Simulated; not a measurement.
# Bands by layer and vacuum level of bilayer ZrS3, part 2 of 3

Wanted: the bands by layer, the work function or ionisation potential, and valence spectra of bilayer ZrS3.

DFT, PBEsol, plane-wave PAW, default files, scalar-relativistic (the session's first sound run).

So far, gap on the k-mesh (eV): step 3 (relaxation) 1.15.

### 4. Layer-resolved bands, DOS and potential

The main run: bands along the zone's path, each state's share in the top and middle regions, the DOS and the planar potential.

Input file input.yaml:

```yaml
crystal:
  lattice:
    - [5.178484273, 0.0, 0.0]
    - [0.0, 3.65162466, 0.0]
    - [0.0, 0.0, 30.0328272852]
  atoms:
    - { symbol: S, position: [0.714915741, 0.25, 0.7361459329] }
    - { symbol: S, position: [0.1163132959, 0.25, 0.7362029797] }
    - { symbol: Zr, position: [0.9158205799, 0.75, 0.6852219688] }
    - { symbol: S, position: [0.4162930273, 0.75, 0.6576019763] }
    - { symbol: S, position: [0.9158426308, 0.25, 0.6240481147] }
    - { symbol: Zr, position: [0.4165423084, 0.25, 0.5964676481] }
    - { symbol: S, position: [0.2110741896, 0.75, 0.5468435072] }
    - { symbol: S, position: [0.6116240916, 0.75, 0.5447278469] }
    - { symbol: S, position: [0.9294703306, 0.25, 0.4552721531] }
    - { symbol: S, position: [0.3300202325, 0.25, 0.4531564928] }
    - { symbol: Zr, position: [0.1245521137, 0.75, 0.4035323519] }
    - { symbol: S, position: [0.6252517913, 0.75, 0.3759518853] }
    - { symbol: S, position: [0.1248013948, 0.25, 0.3423980237] }
    - { symbol: Zr, position: [0.6252738423, 0.25, 0.3147780312] }
    - { symbol: S, position: [0.4247811263, 0.75, 0.2637970203] }
    - { symbol: S, position: [0.8261786811, 0.75, 0.2638540671] }
kpoints:
  mp_grid: { grid: [6, 8, 1] }
scf:
  occupations: { method: fermi_dirac, width: 0.02 }
  n_extra_bands: 18
hamiltonian:
  xc: pbesol
  pseudopotentials: { kind: paw }
output:
  forces: true
  write_potential: true
  volumetric_format: []
  dos:
    projected: true
    de: 0.05
    e_range: [-30, 12]
    method: { smearing: { sigma: 0.12, scheme: gaussian } }
  eigenstates:
    kpoints:
      - [0.5, 0.0, 0.0]
      - [0.4375, 0.0, 0.0]
      - [0.375, 0.0, 0.0]
      - [0.3125, 0.0, 0.0]
      - [0.25, 0.0, 0.0]
      - [0.1875, 0.0, 0.0]
      # [... 28 more points ...]
      - [0.5, 0.1, 0.0]
      - [0.5, 0.05, 0.0]
    e_range: [-8.0, 6.0]
    unfold:
      supercell_matrix: [[1, 0, 0], [0, 1, 0], [0, 0, 1]]
      layers:
        axis: 3
        edges: [0.130659, 0.359175, 0.40462, 0.59538, 0.640823, 0.869389]
```

The run is started by

```
$ dft run input.yaml --threads 4 --pin off --max-ram 14336MiB --backend cpu --events-out ev --progress --plain --runs-dir out
```

Numbers of over 12 decimals in the logs are rounded to 6 here.

The program printed:

```text
[...]
Crystal: 16 atoms, lattice volume = 567.917 Å³
Basis set: ecut = 420 eV, 11125 PW (Γ), exchange–correlation on 72×50×432 points (8 copies of the dense FFT grid, shifted against one another)
Bands: 78, of which v1, the nominal top of the filled ones, is band 60 counted from 1 (59 counted from 0)
Symmetry: 4 space group operations
[...]
k-points: 20 of 48
[...]
SCF iter   1: F=—  HF=-27153.824733 eV  |F-HF|=—  |Δ(HF+E_count)|=         —  Δρ=5.40e-3  dr2=4.52e-1  ethr=1.77e-3  ⟨swp⟩=8.2  Hψ=7347  notcnv=0  defer=35
[...]
SCF iter   9: F=-27153.768100 eV  HF=-27153.768100 eV  |F-HF|=5.77e-9  |Δ(HF+E_count)|=   6.28e-8  Δρ=1.43e-6  dr2=2.62e-8  ethr=8.33e-11  ⟨swp⟩=20.2  Hψ=13696  notcnv=0
SCF 1 converged in 9 iterations: F = -27153.768100 eV  dr2 = 2.62e-8
[...]
SCF converged after 9 iterations
Free energy (F): -27153.768100 eV
[...]
Internal energy: -27153.768100 eV  (E = F + TS)
E sigma→0 (E₀):  -27153.768100 eV
Fermi energy:    2.397487 eV
[...]
--- Forces (eV/Å), atoms counted from 1 ---
  atom   1  S     -0.00205289     0.00000000     0.07504290
  atom   2  S      0.00869171     0.00000000     0.07736867
  atom   3  Zr    -0.00348532     0.00000000     0.07848925
  atom   4  S      0.00299561     0.00000000     0.04026284
  atom   5  S      0.00123380     0.00000000     0.00766870
  atom   6  Zr     0.00190017     0.00000000     0.03083797
  atom   7  S     -0.01153057     0.00000000    -0.00575896
  atom   8  S      0.00377939     0.00000000    -0.00163109
  atom   9  S     -0.00377939     0.00000000     0.00163109
  atom  10  S      0.01153057     0.00000000     0.00575896
  atom  11  Zr    -0.00190017     0.00000000    -0.03083797
  atom  12  S     -0.00123380     0.00000000    -0.00766870
  atom  13  S     -0.00299561     0.00000000    -0.04026284
  atom  14  Zr     0.00348532     0.00000000    -0.07848925
  atom  15  S     -0.00869171     0.00000000    -0.07736867
  atom  16  S      0.00205289     0.00000000    -0.07504290
  max |Σ_I F_I| component: 1.39e-17 eV/Å
--- Band table (eV; the first three rows and the last of 20) ---
  k-point 0: bands = [... 56 lower, 1.5897, 1.6524, 1.7689, 1.8107, 2.9651, 2.9941, 3.5116, 3.5366, ... 14 higher]
  k-point 1: bands = [... 56 lower, 1.4474, 1.5204, 1.5977, 1.6005, 3.3968, 3.3984, 3.9648, 4.0000, ... 14 higher]
  k-point 2: bands = [... 56 lower, 1.1491, 1.2079, 1.2668, 1.2834, 4.1331, 4.1416, 4.5353, 4.5481, ... 14 higher]
  k-point 19: bands = [... 56 lower, 0.8954, 0.8954, 1.0025, 1.0025, 3.5690, 3.5690, 3.6129, 3.6129, ... 14 higher]
```

Run time: 41 s. Hardware: 4 threads of Arm Neoverse V2, shared host; peak memory 2 GiB.

This step gave:

```
free energy                                                         : -27153.7681 eV
Fermi energy                                                        : 2.397 eV
gap on the k-mesh                                                   : 1.154 eV
zero of energy                                                      : valence-band maximum
share of occupied states in no projected shell                      : 0.0074 of the occupied states in the window
ionisation potential, upper face                                    : 6.034 eV
upper vacuum level less the lowest empty level (Kohn–Sham affinity) : 4.879 eV
ionisation potential, lower face                                    : 6.034 eV
```

A(k,E), total over k along the path and E. Zero: valence-band maximum.

Values in eV⁻¹, 12 rows by 16 columns, each cell a mean:
```
4.1 5.2 7.7 9.2 9.7 9.8 7.8 7.9 7.8 6.1 5.0 6.3 5.5 5.6 5.1 4.1
3.9 4.6 3.6 2.1 1.9 2.8 4.0 3.4 3.5 5.8 5.8 3.8 4.6 5.2 3.9 3.9
6.4 5.0 2.8 2.4 2.9 2.2 0.6 0.4 0.4 0.5 2.5 3.7 3.7 4.0 6.0 6.4
1.9 1.6 2.1 2.4 1.4 0.5 0.3 0.3 0.3 0.3 0.4 0.6 0.7 0.9 1.3 1.9
5.7 6.1 6.6 7.4 5.7 2.8 1.3 0.9 0.8 0.8 0.8 0.8 0.9 1.7 3.7 5.4
3.5 4.9 6.6 6.3 7.8 9.2 7.2 5.2 5.5 6.7 6.5 6.4 6.8 6.7 5.1 3.7
8.6 6.6 4.3 3.9 3.6 3.4 6.0 7.2 6.3 5.1 5.2 5.5 5.1 6.0 7.3 8.7
4.4 3.6 2.3 2.1 2.6 4.2 4.7 6.7 7.6 7.4 8.2 9.5 9.2 6.8 5.4 4.5
6.7 6.7 6.3 5.8 5.9 6.4 6.2 4.6 4.4 5.8 7.3 6.1 6.2 7.9 8.1 6.9
3.2 3.9 4.2 3.4 3.3 3.3 4.7 5.9 6.6 6.1 4.0 3.8 4.0 3.2 2.7 3.2
0.4 0.7 1.9 3.3 3.4 3.1 2.4 1.9 1.3 0.7 0.7 0.7 0.5 0.3 0.3 0.3
0.1 0.2 0.2 0.3 0.3 0.3 0.2 0.2 0.2 0.2 0.2 0.2 0.2 0.1 0.1 0.1
```
Columns: k along the path (Å⁻¹) from 0 to 2.93 (not evenly spaced); rows upwards: E (eV) from -7.11 to 4.20.

A(k,E), top over k along the path and E. Zero: valence-band maximum.

Ten even steps from '0' (0.03 eV⁻¹) to '9' (3.18 eV⁻¹), each cell a mean:
```
4444467888999876555552112333334433344
1223455555555544578778755676654455321
4433432111111234322234664323455322344
1123210000022320000000133100011342111
4553221112222000000000002433333335654
5433332222210000000000000011111222345
0000001111000000000000000000000000000
1111111111100000000000000000000000001
5666677887542110000000000000000123455
4433457778988654444444444333445776544
1224553222356775332345555555554322211
7766422221112457777765444444444456677
7543333333432212332222233333333554467
2321110000113344468876655666665334422
4456444444332223332234569999988775444
5554554333456665544444575544556776655
4345323333444454322224531111134544444
1222343222221123456676443333331001111
0001123444444333333210001111000000000
0000000111110000000000000000000000000
0000000000000000000000000000000000000
0000000000000000000000000000000000000
```
Columns: k along the path (Å⁻¹) from 0 to 2.93 (not evenly spaced); rows upwards: E (eV) from -7.11 to 4.20.

A(k,E), middle over k along the path and E. Zero: valence-band maximum.

Values in eV⁻¹, 12 rows by 16 columns, each cell a mean:
```
1.20 1.61 2.41 2.50 2.58 2.61 2.19 2.27 2.32 1.89 1.29 1.57 1.38 1.41 1.38 1.19
1.19 1.52 1.12 0.61 0.54 0.78 1.11 0.95 0.98 1.79 1.73 0.97 1.19 1.37 1.09 1.16
2.10 1.64 0.80 0.67 0.81 0.60 0.17 0.11 0.11 0.17 1.10 1.64 1.62 1.60 2.01 2.06
0.78 0.50 0.60 0.66 0.40 0.15 0.10 0.09 0.08 0.09 0.14 0.24 0.29 0.43 0.63 0.85
2.03 2.10 2.13 2.00 1.63 0.88 0.38 0.27 0.25 0.23 0.26 0.26 0.32 0.68 1.41 1.95
1.11 1.44 1.91 2.20 2.51 2.77 2.24 1.62 1.64 1.82 1.90 1.96 2.07 1.98 1.52 1.14
2.20 1.55 0.95 0.76 0.71 0.86 1.62 2.10 1.93 1.50 1.21 1.13 1.15 1.64 2.06 2.27
1.33 1.07 0.76 0.71 0.82 1.11 1.18 1.55 1.82 2.25 2.89 3.53 3.45 2.46 1.63 1.35
2.52 2.46 2.07 1.89 1.87 1.75 1.53 1.27 1.21 1.76 2.61 2.24 2.06 2.34 2.71 2.55
1.09 1.41 1.46 1.01 1.03 1.41 2.13 2.43 2.71 2.49 1.37 1.19 1.35 1.34 1.07 1.07
0.15 0.31 0.95 1.58 1.59 1.46 1.20 1.06 0.76 0.34 0.27 0.26 0.17 0.11 0.11 0.13
0.05 0.06 0.08 0.12 0.12 0.11 0.10 0.10 0.09 0.07 0.06 0.06 0.05 0.05 0.05 0.05
```
Columns: k along the path (Å⁻¹) from 0 to 2.93 (not evenly spaced); rows upwards: E (eV) from -7.11 to 4.20.

Peaks of A(k,E) at the labelled points: for each region the eleven nearest the zero at most, each over 6 % of that point's highest, and the highest may be left out; weight and spread sum the levels within three half widths or 0.3 eV, so near peaks share levels. Peaks of the spectral function, the first 40 of 115 rows:

| point | weight on | E (eV) | A (1/eV) | weight near the peak | rms spread of levels (eV) |
| --- | --- | --- | --- | --- | --- |
| X | total | -4.89 | 3.109 | 3 | 0.194 |
| X | total | -4.47 | 5.999 | 4 | 0.22 |
| X | total | -3.79 | 9.866 | 7 | 0.199 |
| X | total | -3.37 | 8.817 | 7 | 0.2 |
| X | total | -2.33 | 10.74 | 6 | 0.112 |
| X | total | -1.73 | 12.83 | 8 | 0.182 |
| X | total | -0.25 | 10.03 | 7 | 0.162 |
| X | total | 1.65 | 11.9 | 8 | 0.146 |
| X | total | 2.99 | 8.828 | 4 | 0.023 |
| X | total | 3.93 | 7.285 | 4 | 0.08 |
| X | top | -4.49 | 2.011 | 0.982 | 0.114 |
| X | top | -3.77 | 2.526 | 2.001 | 0.206 |
| X | top | -3.37 | 2.444 | 1.957 | 0.204 |
| X | top | -2.33 | 2.828 | 1.476 | 0.099 |
| X | top | -1.73 | 3.232 | 1.948 | 0.175 |
| X | top | -0.25 | 2.648 | 1.86 | 0.152 |
| X | top | 1.65 | 3.447 | 1.993 | 0.1 |
| X | top | 2.99 | 2.235 | 1.004 | 0.015 |
| X | top | 3.93 | 1.94 | 1 | 0.066 |
| X | middle | -4.29 | 1.681 | 1.368 | 0.25 |
| X | middle | -3.81 | 3.6 | 2.22 | 0.151 |
| X | middle | -3.49 | 3.104 | 3.005 | 0.212 |
| X | middle | -2.37 | 2.648 | 1.565 | 0.122 |
| X | middle | -1.73 | 3.289 | 2.166 | 0.194 |
| X | middle | -0.81 | 1.629 | 0.782 | 0.181 |
| X | middle | -0.25 | 3.263 | 2.338 | 0.15 |
| X | middle | 1.61 | 3.193 | 2.823 | 0.196 |
| X | middle | 2.99 | 2.581 | 1.176 | 0.028 |
| X | middle | 3.89 | 1.971 | 1.149 | 0.09 |
| Γ | total | -4.61 | 3.549 | 3 | 0.175 |
| Γ | total | -4.23 | 5.994 | 4 | 0.208 |
| Γ | total | -3.45 | 8.715 | 5 | 0.097 |
| Γ | total | -2.01 | 6.788 | 4 | 0.11 |
| Γ | total | -0.55 | 13.14 | 11 | 0.205 |
| Γ | total | -0.23 | 11.48 | 12 | 0.221 |
| Γ | total | 1.17 | 4.918 | 2 | 0.015 |
| Γ | total | 1.71 | 4.851 | 2 | 0.012 |
| Γ | total | 3.45 | 7.996 | 8 | 0.241 |
| Γ | total | 3.89 | 11.43 | 12 | 0.269 |
| Γ | total | 4.19 | 12.97 | 10 | 0.173 |

The DOS has structure finer than the step of the table below, so its rows give means over 1 eV, whole bins alone (the curve runs from -28.5 to 3.96 eV). Peaks (eV: height): total -26.5: 60.9, -14.4: 18.6, -3.7: 20.0, -0.7: 20.9; S 3p -4.8: 8.76, -3.7: 15.5, -1.8: 10.8, -0.7: 16.4; S 3s -14.4: 14.0, -11.4: 10.3, -10.4: 9.05, -10.0: 9.17; Zr 4d -3.4: 3.40, -0.7: 3.84, 3.4: 13.1, 3.8: 10.3; Zr 5s -14.5: 1.28, -12.1: 0.819, -4.8: 0.881, -3.8: 0.373.

* holds the states left over by the projection beside any projected weight of its own. The DOS by E, zero at the valence-band maximum; means over each step; values in states/eV/cell:

| E (eV) | total | S 3p | S 3s | Zr 4d | Zr 5s | Zr 5p* | Zr 4p |
| --- | --- | --- | --- | --- | --- | --- | --- |
| -28 | 0 | 0 | 0 | 0 | 0 | 0 | 0 |
| -27 | 13.1 | 0.239 | 0.0970 | 0.0114 | 0.0159 | 0 | 12.7 |
| -26 | 10.9 | 0.153 | 0.0363 | 0.00629 | 0.00695 | 0 | 10.7 |
| -25 | 0 | 0 | 0 | 0 | 0 | 0 | 0 |
| -24 | 0 | 0 | 0 | 0 | 0 | 0 | 0 |
| -23 | 0 | 0 | 0 | 0 | 0 | 0 | 0 |
| -22 | 0 | 0 | 0 | 0 | 0 | 0 | 0 |
| -21 | 0 | 0 | 0 | 0 | 0 | 0 | 0 |
| -20 | 0 | 0 | 0 | 0 | 0 | 0 | 0 |
| -19 | 0 | 0 | 0 | 0 | 0 | 0 | 0 |
| -18 | 0 | 0 | 0 | 0 | 0 | 0 | 0 |
| -17 | 0 | 0 | 0 | 0 | 0 | 0 | 0 |
| -16 | 0 | 0 | 0 | 0 | 0 | 0 | 0 |
| -15 | 4.20 | 0.471 | 3.10 | 0.146 | 0.412 | 0.0553 | 0 |
| -14 | 3.80 | 0.475 | 2.87 | 0.223 | 0.155 | 0.0610 | 0 |
| -13 | 0.00605 | 2.1e-4 | 0.00452 | 1.2e-4 | 0.00109 | 9.2e-5 | 0 |
| -12 | 5.14 | 0.160 | 4.07 | 0.351 | 0.479 | 0.0730 | 0 |
| -11 | 4.76 | 0.275 | 3.91 | 0.512 | 0.0263 | 0.0342 | 0 |
| -10 | 6.09 | 0.527 | 5.12 | 0.419 | 0.00190 | 0.0219 | 0 |
| -9 | 6.8e-4 | 3.4e-5 | 5.9e-4 | 5.1e-5 | 0 | 1.5e-6 | 0 |
| -8 | 0 | 0 | 0 | 0 | 0 | 0 | 0 |
| -7 | 0 | 0 | 0 | 0 | 0 | 0 | 0 |
| -6 | 0.396 | 0.326 | 0.0258 | 0.0322 | 0.00774 | 0.00462 | 0 |
| -5 | 8.18 | 6.45 | 0.427 | 0.678 | 0.503 | 0.116 | 0 |
| -4 | 14.0 | 10.8 | 0.698 | 1.95 | 0.305 | 0.299 | 0 |
| -3 | 10.9 | 8.29 | 0.396 | 1.96 | 0.0691 | 0.225 | 0 |
| -2 | 11.2 | 8.84 | 0.141 | 1.96 | 0.0561 | 0.184 | 0 |
| -1 | 14.8 | 11.8 | 0.152 | 2.50 | 0.111 | 0.245 | 0 |
| 0 | 4.47 | 3.68 | 0.0385 | 0.674 | 0.0202 | 0.0614 | 0 |
| 1 | 0.611 | 0.213 | 0.0174 | 0.321 | 0.0256 | 0.0349 | 0 |
| 2 | 6.15 | 2.79 | 0.193 | 2.79 | 0.0488 | 0.335 | 0 |
| 3 | 11.7 | 2.63 | 0.486 | 7.76 | 0.150 | 0.716 | 0 |

Sums over each group's atoms; a table of it gives point samples, which can step over narrow peaks. Table of DOS of the group by E, zero at the valence-band maximum; 7 of 14 lines; values in states/eV:

| E (eV) | other layers: S 3p | middle: S 3p | other layers: Zr 4d | layer 1: S 3p | other layers: S 3s | layer 3: S 3p | middle: S 3s |
| --- | --- | --- | --- | --- | --- | --- | --- |
| -28 | 0 | 0 | 0 | 0 | 0 | 0 | 0 |
| -26 | 0.00190 | 7.6e-4 | 9.4e-5 | 3.2e-4 | 3.9e-4 | 4.8e-4 | 1.8e-4 |
| -24 | 0 | 0 | 0 | 0 | 0 | 0 | 0 |
| -22 | 0 | 0 | 0 | 0 | 0 | 0 | 0 |
| -20 | 0 | 0 | 0 | 0 | 0 | 0 | 0 |
| -18 | 0 | 0 | 0 | 0 | 0 | 0 | 0 |
| -16 | 0 | 0 | 0 | 0 | 0 | 0 | 0 |
| -14 | 0.0111 | 0.00673 | 0.00909 | 0.0109 | 0.0588 | 4.4e-5 | 0.0360 |
| -12 | 0.0753 | 0.0670 | 0.213 | 0.0298 | 3.09 | 0.0156 | 0.127 |
| -10 | 0.173 | 0.267 | 0.402 | 0.151 | 1.86 | 0.00838 | 3.36 |
| -8 | 0 | 0 | 0 | 0 | 0 | 0 | 0 |
| -6 | 0.00627 | 0.0328 | 0.00482 | 0.00367 | 4.4e-4 | 0.00127 | 0.00262 |
| -4 | 5.21 | 3.02 | 1.46 | 2.25 | 0.258 | 1.01 | 0.312 |
| -2 | 4.85 | 2.02 | 1.44 | 0.979 | 0.0323 | 1.24 | 0.0665 |
| 0 | 1.03 | 1.12 | 0.327 | 0.343 | 0.00721 | 0.235 | 0.00983 |
| 2 | 0.571 | 1.14 | 2.13 | 0.361 | 0.0516 | 0.0692 | 0.0591 |

Simulated valence spectra by photon energy, shown to 13 eV, since a deeper line would dwarf them at some energies; the 100 % can be that line's tail at the edge; this run's widths, added to any smearing of the DOS itself: Gaussian 0.1 eV, Lorentzian 0.1 eV. The intensity by binding energy, zero at the valence-band maximum; values in % of the maximum within 13 eV:

| binding energy (eV) | 21.2 eV | 150 eV | 1486.7 eV | 8047.8 eV |
| --- | --- | --- | --- | --- |
| -1 | 0.813 | 0.843 | 0.473 | 0.136 |
| 0 | 17.3 | 17.9 | 9.26 | 1.89 |
| 1 | 72.1 | 72.4 | 38.3 | 8.40 |
| 2 | 58.4 | 57.0 | 31.0 | 6.66 |
| 3 | 46.7 | 48.4 | 27.5 | 8.41 |
| 4 | 71.0 | 80.0 | 44.1 | 15.9 |
| 5 | 38.3 | 47.4 | 27.0 | 12.6 |
| 6 | 1.38 | 1.69 | 1.08 | 0.523 |
| 7 | 0.401 | 0.577 | 0.481 | 0.317 |
| 8 | 0.224 | 0.486 | 0.552 | 0.458 |
| 9 | 0.147 | 0.899 | 1.30 | 1.23 |
| 10 | - | 52.0 | 82.3 | 81.5 |
| 11 | - | 6.61 | 12.1 | 12.0 |
| 12 | - | 25.6 | 49.2 | 52.2 |

Maxima picked by a test of local sharpness, so broad peaks and shoulders can be missing; peaks within 0.45 eV of a curve's cut are left out. Valence peaks, by row:

| photon energy (eV) | binding energy (eV) | height (% of the maximum within 13 eV) | main shell | its share (%) |
| --- | --- | --- | --- | --- |
| 21.2 | 4.813 | 43.06 | S 3p | 75.15 |
| 21.2 | 3.713 | 89.59 | S 3p | 64.05 |
| 21.2 | 2.763 | 56.18 | S 3p | 55.79 |
| 21.2 | 2.213 | 54.08 | S 3p | 60.52 |
| 21.2 | 1.813 | 67.44 | S 3p | 59.02 |
| 21.2 | 1.363 | 61.02 | S 3p | 60.99 |
| 21.2 | 0.7632 | 100 | S 3p | 59.44 |
| 150 | 26.56 | 147 | Zr 4p | 95.48 |
| 150 | 14.46 | 90.3 | S 3s | 84.54 |
| 150 | 11.46 | 51.64 | S 3s | 92.01 |
| 150 | 10.46 | 59.41 | S 3s | 86.01 |
| 150 | 10.06 | 55.73 | S 3s | 89.66 |
| 150 | 4.763 | 54.64 | S 3p | 88.78 |
| 150 | 3.763 | 100 | S 3p | 88.12 |
| 150 | 2.813 | 52.94 | S 3p | 87.69 |
| 150 | 2.213 | 53.11 | S 3p | 90.1 |
| 150 | 1.813 | 64.79 | S 3p | 90.44 |
| 150 | 1.313 | 59.97 | S 3p | 91.01 |
| 150 | 0.7632 | 99.2 | S 3p | 90.65 |
| 1487 | 26.51 | 1154 | Zr 4p | 99.59 |
| 1487 | 14.46 | 137.3 | S 3s | 92.55 |
| 1487 | 11.46 | 100 | S 3s | 93.26 |
| 1487 | 10.46 | 91.36 | S 3s | 93.57 |
| 1487 | 10.06 | 88.6 | S 3s | 94.92 |
| 1487 | 4.813 | 30.27 | S 3p | 59.37 |
| 1487 | 3.713 | 55.35 | S 3p | 56.63 |
| 1487 | 2.813 | 30.84 | S 3p | 56.32 |
| 1487 | 2.263 | 29.37 | S 3p | 62 |
| 1487 | 1.813 | 35.39 | S 3p | 62.82 |
| 1487 | 1.363 | 32.47 | S 3p | 64.3 |
| 1487 | 0.7632 | 52.22 | S 3p | 62.55 |
| 8048 | 26.51 | 993.1 | Zr 4p | 99.66 |
| 8048 | 14.46 | 137.8 | S 3s | 95.27 |
| 8048 | 11.46 | 100 | S 3s | 97.93 |
| 8048 | 10.46 | 89.39 | S 3s | 98.87 |
| 8048 | 10.06 | 87.78 | S 3s | 99.14 |
| 8048 | 4.813 | 14.3 | S 3s | 42.37 |
| 8048 | 3.763 | 19.4 | S 3s | 52.27 |
| 8048 | 1.813 | 7.383 | S 3p | 50.11 |
| 8048 | 0.7632 | 11.3 | S 3p | 47.88 |

The planar mean, electrostatic potential oscillates, so the rows of the table below give means over windows of 2.22 Å about each position, cut where the curve ends. Its maxima inside the range that stand out by 2 % of the span (Å: eV): 8.8: -2.71, 10.6: -4.13, 12.8: -2.86, 15.0: 4.90, 17.2: -2.86, 19.5: -4.13, 21.3: -2.71. Its minima: 8.1: -6.83, 9.7: -7.98, 11.8: -7.99, 13.5: -6.85, 16.5: -6.85, 18.2: -7.99, 20.3: -7.98, 22.0: -6.83.

From the valence-band maximum. Planar mean, electrostatic potential against z; means over each step:

| z (Å) | planar mean, electrostatic potential (eV) |
| --- | --- |
| 1.11 | 6.03 |
| 3.33 | 6.03 |
| 5.55 | 5.91 |
| 7.77 | -2.52 |
| 9.99 | -5.53 |
| 12.21 | -5.54 |
| 14.43 | -0.189 |
| 16.65 | -4.23 |
| 18.87 | -5.61 |
| 21.09 | -5.78 |
| 23.31 | 2.61 |
| 25.53 | 6.03 |
| 27.75 | 6.03 |

The intensity has structure finer than the step of the table below, so its rows give means over 2 eV, whole bins alone (the curve runs from -28.5 to 1.46 eV). Peaks (eV: height): S K-beta -3.6: 99.9, -1.0: 97.3; S K-beta, E along x -14.5: 18.0, -3.8: 94.0; S K-beta, E along y -3.6: 113, -1.4: 120; S K-beta, E along z -0.8: 138; S L2,3 -14.5: 99.6, -11.5: 91.6, -10.2: 96.4, -3.7: 12.2.

Shapes are the site's partial DOS without matrix elements, which overweights lines from ligand s bands. Table of intensity by emission energy less the core level's binding energy, zero at the valence-band maximum; means over each step; values in % of the unpolarised maximum:

| emission energy less the core level's binding energy (eV) | S K-beta | S K-beta, E along x | S K-beta, E along y | S K-beta, E along z | S L2,3 | Zr L-beta2 |
| --- | --- | --- | --- | --- | --- | --- |
| -26 | 1.50 | 1.31 | 1.76 | 1.44 | 0.972 | 0.679 |
| -24 | 0.201 | 0.200 | 0.211 | 0.193 | 0.0258 | 0.560 |
| -22 | 0.177 | 0.194 | 0.171 | 0.167 | 0.0339 | 0.686 |
| -20 | 0.219 | 0.266 | 0.196 | 0.194 | 0.0563 | 0.953 |
| -18 | 0.324 | 0.478 | 0.246 | 0.247 | 0.125 | 1.56 |
| -16 | 1.31 | 3.18 | 0.368 | 0.394 | 6.40 | 4.40 |
| -14 | 3.94 | 10.5 | 0.623 | 0.712 | 44.2 | 9.84 |
| -12 | 2.20 | 4.13 | 1.18 | 1.29 | 53.1 | 17.5 |
| -10 | 4.13 | 9.30 | 1.44 | 1.66 | 56.9 | 17.7 |
| -8 | 2.71 | 3.22 | 2.49 | 2.42 | 0.526 | 9.40 |
| -6 | 21.5 | 29.1 | 18.0 | 17.4 | 1.99 | 24.6 |
| -4 | 85.7 | 84.0 | 92.0 | 81.2 | 9.84 | 79.3 |
| -2 | 88.1 | 56.3 | 106 | 102 | 3.13 | 98.8 |
| 0 | 50.1 | 19.8 | 56.0 | 74.4 | 1.09 | 57.7 |

Shapes are the site's partial DOS without matrix elements, which overweights lines from ligand s bands. Emission peaks, by row:

| line | energy (eV) | height (%) |
| --- | --- | --- |
| S K-beta | -14.51 | 6.529 |
| S K-beta | -10.36 | 5.642 |
| S K-beta | -3.663 | 100 |
| S K-beta | -1.013 | 97.32 |
| S K-beta, E along x | -14.51 | 18.08 |
| S K-beta, E along x | -10.36 | 13.65 |
| S K-beta, E along x | -3.863 | 94.14 |
| S K-beta, E along x | -2.013 | 58.3 |
| S K-beta, E along y | -3.613 | 113.2 |
| S K-beta, E along y | -1.463 | 120.1 |
| S K-beta, E along z | -2.713 | 98.3 |
| S K-beta, E along z | -0.8133 | 138.2 |
| S L2,3 | -14.51 | 100 |
| S L2,3 | -11.56 | 91.97 |
| S L2,3 | -10.26 | 96.69 |
| S L2,3 | -3.763 | 12.22 |
| Zr L-beta2 | -14.36 | 10.9 |
| Zr L-beta2 | -11.16 | 23.11 |
| Zr L-beta2 | -1.713 | 100 |

(Continued in part 3 of 3.)

[Logs are printed without paths, hosts, clocks, repeated set-up lines and the standing remarks that a program may print on its own settings, such as how far it seeks lower states.]

[Hosts, paths, dates, database ids (printed as entryN), source tags and the programs' standing remarks are cut or masked in the printed files.]

[Maps of the electrostatic potential energy from the program leave out the sawtooth potential of an applied field or a dipole correction, so their vacuum need not be flat; work functions include it.]
